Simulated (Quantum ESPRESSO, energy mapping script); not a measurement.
# MnSe: energy mapping under PBE+U (2 eV), QE, GBRV, part 2 of 2

How strongly do the moments of MnSe couple under PBE+U (2 eV), QE, GBRV? The plan is to run several orders and fit a Heisenberg model.

PBE with U = 2 eV on Mn d, ortho-atomic projectors; plane waves, U on orthogonalised atomic orbitals unless named otherwise, collinear spin, no spin–orbit coupling.

So far. Step 4 (Run 3 (parallel; cell B, 8 atoms)): The run ends ferromagnetic. For each magnetic atom its energy differs from the parallel run of the first cell by 1.11 meV, an error that one common reference would have brought in. Step 5 (Run 4 (compensated +−−+; cell B, 8 atoms)): The run ends antiferromagnetic, 164.99 meV a magnetic atom below the parallel order of its cell.

### Step 6. Order 5: compensated +−+−, cell B of 8 atoms

Level of this step: PBE with U = 2 eV on Mn d, ortho-atomic projectors, GBRV potentials (Quantum ESPRESSO).

This order reverses 0 of the 2 neighbours at 2.99 Å, 4 of the 6 neighbours at 3.86 Å and 8 of the 12 neighbours at 4.88 Å, counted for an average magnetic atom.

pw.in reads:

```
&control
  calculation = 'scf'
  prefix = 'pw'
  outdir = './tmp/'
  pseudo_dir = './pseudo/'
  verbosity = 'low'
/
&system
  ibrav = 0
  nat = 8
  ntyp = 3
  ecutwfc = 45
  ecutrho = 360
  nbnd = 61
  occupations = 'smearing'
  smearing = 'fd'
  degauss = 0.00367493
  nspin = 2
  starting_magnetization(1) = 0.3000
  starting_magnetization(2) = -0.3000
/
&electrons
  conv_thr = 2.0e-08
  electron_maxstep = 120
  mixing_beta = 0.3
  mixing_mode = 'plain'
/
ATOMIC_SPECIES
  Mn1 54.9380 Mn.upf
  Mn2 54.9380 Mn.upf
  Se 78.9710 Se.upf
CELL_PARAMETERS angstrom
  -3.85936980 0.00000000 0.00000000
  0.00000000 0.00000000 -5.97241100
  0.00000000 -6.68462458 0.00000000
ATOMIC_POSITIONS crystal
  Mn1 0.50000000 0.00000000 0.50000000
  Mn2 0.00000000 0.00000000 0.00000000
  Mn1 0.50000000 0.50000000 0.50000000
  Mn2 0.00000000 0.50000000 0.00000000
  Se 0.00000000 0.75000000 0.33333333
  Se 0.50000000 0.75000000 0.83333333
  Se 0.50000000 0.25000000 0.16666667
  Se 0.00000000 0.25000000 0.66666667
K_POINTS automatic
  8 5 5 0 0 0
HUBBARD {ortho-atomic}
U Mn1-3d 2
U Mn2-3d 2
```

Started as:

```
$ OMP_NUM_THREADS=1 mpirun -n 8 pw.x -nk 8 -in pw.in > pw.out
```

The program printed:

```text
[banner, memory and clock lines left out]
Program PWSCF v.7.5 starts
[...]
unit-cell volume          =    1039.7758 (a.u.)^3
     number of atoms/cell      =            8
[...]
number of electrons       =        84.00
     number of Kohn-Sham states=           61
     kinetic-energy cutoff     =      45.0000  Ry
     charge density cutoff     =     360.0000  Ry
[...]
The total energy is F=E-TS. E is the sum of the following terms:
     one-electron contribution =    -563.86584631 Ry
     hartree contribution      =     312.79699837 Ry
     xc contribution           =    -226.17942834 Ry
     ewald contribution        =    -542.19935362 Ry
     Hubbard energy            =       0.12976100 Ry
     total magnetization       =    -0.00 Bohr mag/cell
     absolute magnetization    =    18.45 Bohr mag/cell
     convergence has been achieved in  11 iterations
[key lines of the parts left out:]
!    total energy              =   -1019.31805139 Ry
the Fermi energy is    10.3173 ev
```

Elapsed: 2 min, on 8 MPI ranks of Arm Neoverse V1, shared host; peak memory 1.9 GiB.

The run ends antiferromagnetic, 112.51 meV a magnetic atom below the parallel order of its cell (energies taken at zero occupation width, not the printed F).

### Step 7. Order 6: uncompensated +++−, cell B of 8 atoms

This order reverses 1 of the 2 neighbours at 2.99 Å, 2 of the 6 neighbours at 3.86 Å and 6 of the 12 neighbours at 4.88 Å, counted for an average magnetic atom.

Edit pw.in of step 6 so:

```diff
@@ -13,3 +13,3 @@
   ecutrho = 360
-  nbnd = 61
+  nbnd = 66
   occupations = 'smearing'
@@ -37,3 +37,3 @@
   Mn1 0.50000000 0.00000000 0.50000000
-  Mn2 0.00000000 0.00000000 0.00000000
+  Mn1 0.00000000 0.00000000 0.00000000
   Mn1 0.50000000 0.50000000 0.50000000
```

The program printed:

```text
[banner, memory and clock lines left out]
Program PWSCF v.7.5 starts
[...]
unit-cell volume          =    1039.7758 (a.u.)^3
     number of atoms/cell      =            8
[...]
number of electrons       =        84.00
     number of Kohn-Sham states=           66
     kinetic-energy cutoff     =      45.0000  Ry
     charge density cutoff     =     360.0000  Ry
[...]
The total energy is F=E-TS. E is the sum of the following terms:
     one-electron contribution =    -563.72547480 Ry
     hartree contribution      =     312.65822593 Ry
     xc contribution           =    -226.18191570 Ry
     ewald contribution        =    -542.19935362 Ry
     Hubbard energy            =       0.12729864 Ry
     total magnetization       =     9.97 Bohr mag/cell
     absolute magnetization    =    18.78 Bohr mag/cell
     convergence has been achieved in  12 iterations
[key lines of the parts left out:]
!    total energy              =   -1019.32138869 Ry
the Fermi energy is    10.2895 ev
```

Run time: 3.1 min. Hardware: 8 MPI ranks; peak memory 2.2 GiB.

The run ends ferrimagnetic, 123.88 meV a magnetic atom below the parallel order of its cell (energies taken at zero occupation width, not the printed F).

### Step 8. Parallel start in cell C (8 atoms)

The parallel order again, as the reference for this cell.

This run holds the same structure in another cell (b 5.972 → 6.685 Å, c 6.685 → 7.111 Å, α 90.0 → 118.0°, β 90.0 → 105.7°).

pw.in reads:

```
&control
  calculation = 'scf'
  prefix = 'pw'
  outdir = './tmp/'
  pseudo_dir = './pseudo/'
  verbosity = 'low'
/
&system
  ibrav = 0
  nat = 8
  ntyp = 2
  ecutwfc = 45
  ecutrho = 360
  nbnd = 71
  occupations = 'smearing'
  smearing = 'fd'
  degauss = 0.00367493
  nspin = 2
  starting_magnetization(1) = 0.3000
/
&electrons
  conv_thr = 2.0e-08
  electron_maxstep = 120
  mixing_beta = 0.3
  mixing_mode = 'plain'
/
ATOMIC_SPECIES
  Mn 54.9380 Mn.upf
  Se 78.9710 Se.upf
CELL_PARAMETERS angstrom
  -3.85936980 0.00000000 0.00000000
  0.00000000 6.68462458 0.00000000
  1.92968490 -3.34231229 -5.97241100
ATOMIC_POSITIONS crystal
  Mn 0.00000000 0.00000000 0.00000000
  Mn 0.50000000 0.50000000 0.00000000
  Mn 0.75000000 0.75000000 0.50000000
  Mn 0.25000000 0.25000000 0.50000000
  Se 0.37500000 0.04166667 0.75000000
  Se 0.87500000 0.54166667 0.75000000
  Se 0.62500000 0.95833333 0.25000000
  Se 0.12500000 0.45833333 0.25000000
K_POINTS automatic
  10 5 10 0 0 0
HUBBARD {ortho-atomic}
U Mn-3d 2
```

The program printed:

```text
[banner, memory and clock lines left out]
Program PWSCF v.7.5 starts
[...]
unit-cell volume          =    1039.7758 (a.u.)^3
     number of atoms/cell      =            8
[...]
number of electrons       =        84.00
     number of Kohn-Sham states=           71
     kinetic-energy cutoff     =      45.0000  Ry
     charge density cutoff     =     360.0000  Ry
[...]
The total energy is F=E-TS. E is the sum of the following terms:
     one-electron contribution =    -563.43942760 Ry
     hartree contribution      =     312.46912179 Ry
     xc contribution           =    -226.23018975 Ry
     ewald contribution        =    -542.19935362 Ry
     Hubbard energy            =       0.11573055 Ry
     total magnetization       =    19.72 Bohr mag/cell
     absolute magnetization    =    19.72 Bohr mag/cell
     convergence has been achieved in  12 iterations
[key lines of the parts left out:]
!    total energy              =   -1019.28532765 Ry
the Fermi energy is    10.3120 ev
```

Wall time 7.4 min (8 MPI ranks); peak memory 3.4 GiB.

The run ends ferromagnetic. For each magnetic atom its energy differs from the parallel run of the first cell by 1.66 meV, an error that one common reference would have brought in.

### Step 9. Run 8 (compensated +−+−; cell C, 8 atoms)

This order reverses 1 of the 2 neighbours at 2.99 Å, 4 of the 6 neighbours at 3.86 Å and 6 of the 12 neighbours at 4.88 Å, counted for an average magnetic atom.

Edit pw.in of step 8 so:

```diff
@@ -10,6 +10,6 @@
   nat = 8
-  ntyp = 2
+  ntyp = 3
   ecutwfc = 45
   ecutrho = 360
-  nbnd = 71
+  nbnd = 61
   occupations = 'smearing'
@@ -19,2 +19,3 @@
   starting_magnetization(1) = 0.3000
+  starting_magnetization(2) = -0.3000
 /
@@ -27,3 +28,4 @@
 ATOMIC_SPECIES
-  Mn 54.9380 Mn.upf
+  Mn1 54.9380 Mn.upf
+  Mn2 54.9380 Mn.upf
   Se 78.9710 Se.upf
@@ -34,6 +36,6 @@
 ATOMIC_POSITIONS crystal
-  Mn 0.00000000 0.00000000 0.00000000
-  Mn 0.50000000 0.50000000 0.00000000
-  Mn 0.75000000 0.75000000 0.50000000
-  Mn 0.25000000 0.25000000 0.50000000
+  Mn1 0.00000000 0.00000000 0.00000000
+  Mn2 0.50000000 0.50000000 0.00000000
+  Mn1 0.75000000 0.75000000 0.50000000
+  Mn2 0.25000000 0.25000000 0.50000000
   Se 0.37500000 0.04166667 0.75000000
@@ -45,2 +47,3 @@
 HUBBARD {ortho-atomic}
-U Mn-3d 2
+U Mn1-3d 2
+U Mn2-3d 2
```

The program printed:

```text
[banner, memory and clock lines left out]
Program PWSCF v.7.5 starts
[...]
unit-cell volume          =    1039.7758 (a.u.)^3
     number of atoms/cell      =            8
[...]
number of electrons       =        84.00
     number of Kohn-Sham states=           61
     kinetic-energy cutoff     =      45.0000  Ry
     charge density cutoff     =     360.0000  Ry
[...]
The total energy is F=E-TS. E is the sum of the following terms:
     one-electron contribution =    -563.77830178 Ry
     hartree contribution      =     312.69136068 Ry
     xc contribution           =    -226.16929440 Ry
     ewald contribution        =    -542.19935362 Ry
     Hubbard energy            =       0.13010847 Ry
     total magnetization       =     0.00 Bohr mag/cell
     absolute magnetization    =    18.50 Bohr mag/cell
     convergence has been achieved in  12 iterations
[key lines of the parts left out:]
!    total energy              =   -1019.32548171 Ry
the Fermi energy is    10.3246 ev
```

The job ended after 4.4 min (8 MPI ranks; peak memory 2.8 GiB).

The run ends antiferromagnetic, 138.63 meV a magnetic atom below the parallel order of its cell.

### Step 10. From energies to couplings

Each energy difference is a sum of couplings weighted by the pairs that the order reverses. A few near shells are fitted to the differences by least squares. Energies are those extrapolated to zero occupation width, not the free energies F.

The orders side by side; each is measured from the parallel order in the same cell and on the same mesh:

| order | atoms | energy (meV a magnetic atom) | moments (μB) | moments kept as typed | opposed neighbours at 2.99, 3.86, 4.88 Å |
| --- | --- | --- | --- | --- | --- |
| parallel in cell A | 4 | 0.00 | 4.41 | yes | 0, 0, 0 |
| compensated +− in cell A | 4 | -219.46 | 4.28 | yes | 2, 0, 12 |
| parallel in cell B | 8 | 0.00 | 4.41 | yes | 0, 0, 0 |
| compensated +−−+ in cell B | 8 | -164.99 | 4.32 | yes | 2, 4, 4 |
| compensated +−+− in cell B | 8 | -112.51 | 4.31 | yes | 0, 4, 8 |
| uncompensated +++− in cell B | 8 | -123.88 | 4.23 to 4.39 | yes | 1, 2, 6 |
| parallel in cell C | 8 | 0.00 | 4.41 | yes | 0, 0, 0 |
| compensated +−+− in cell C | 8 | -138.63 | 4.32 | yes | 1, 4, 6 |

Fitted to E = −Σ J e·e over ordered pairs of unit vectors (J > 0 favours parallel moments):

| pair | distance (Å) | neighbours | J (meV) |
| --- | --- | --- | --- |
| Mn–Mn | 2.99 | 2 | -23.6 |
| Mn–Mn | 3.86 | 6 | -3.62 |
| Mn–Mn | 4.88 | 12 | -5.22 |
| Mn–Mn | 5.97 | 2 | 0.00958 |

These orders cannot tell some unfitted shells from fitted ones: the value at 3.86 Å holds J(3.86) + J(6.68) + 2 J(7.11), the value at 4.88 Å holds J(4.88) + J(7.32) and the value at 5.97 Å holds J(5.97) − 2 J(7.11); other unfitted shells add to the values wholly or in part. No temperature is drawn.

Limits of this fit: some orders are gapless and others have a gap.

### Step 11. Comparison

The first set of orders, under PBE+U (4 eV), QE, GBRV, took 3.2 h of CPU time summed over its finished orders (seed run apart), these 3 h.

| quantity | this set | first set |
| --- | --- | --- |
| J at 2.99 Å, meV | -23.6 | -17.6 |
| J at 3.86 Å, meV | -3.62 | -1.68 |
| J at 4.88 Å, meV | -5.22 | -3.04 |
| J at 5.97 Å, meV | 0.00958 | 0.167 |

The coupling that led in the first set goes from -17.6 to -23.6 meV.

### Step 12. What came out

| Property | Result |
| --- | --- |
| lowest order tried | compensated +− in cell A |
| largest fitted value (a combination of shells), Mn–Mn at 2.99 Å | -23.6 meV |

What this shows: Of the orders tried, MnSe prefers the order “compensated +− in cell A” under PBE+U (2 eV), QE, GBRV, with 2 of 2 neighbours at 2.99 Å, 0 of 6 neighbours at 3.86 Å and 12 of 12 neighbours at 4.88 Å opposed. The coupling at 2.99 Å is 1.3 times that of the first set, at 0.96 times the CPU time. The largest fitted coupling is the Mn–Mn pair at 2.99 Å, antiferromagnetic at -24 meV, across a ligand at about 68°. The orders also reverse pairs at 6.68 Å, which are not fitted, so the fitted values hold their part too. The 5 differences hold only 4 independent equations for a pair model, so the fit of 4 couplings has none to spare and its small miss tests the pair form alone. In the fitted orders moments change by up to 4.1 % against the parallel run of the same cell, so their size stays put. With a near shell that the orders cannot separate, no temperature is given. The fit is in doubt: some orders are gapless and others have a gap. The couplings are then rough, the small ones most of all.

[Logs and program files are shortened in this print: banners, set-up blocks, solver, clock and traceback lines can be left out without a mark of their own.]

[Logs are printed without paths, hosts, clocks, repeated set-up lines and the standing remarks that a program may print on its own settings, such as how far it seeks lower states.]

[Hosts, paths, dates, database ids (printed as entryN), source tags and the programs' standing remarks are cut or masked in the printed files.]

[Where a cell is said to come from a database of computed structures, the database is the Materials Project.]
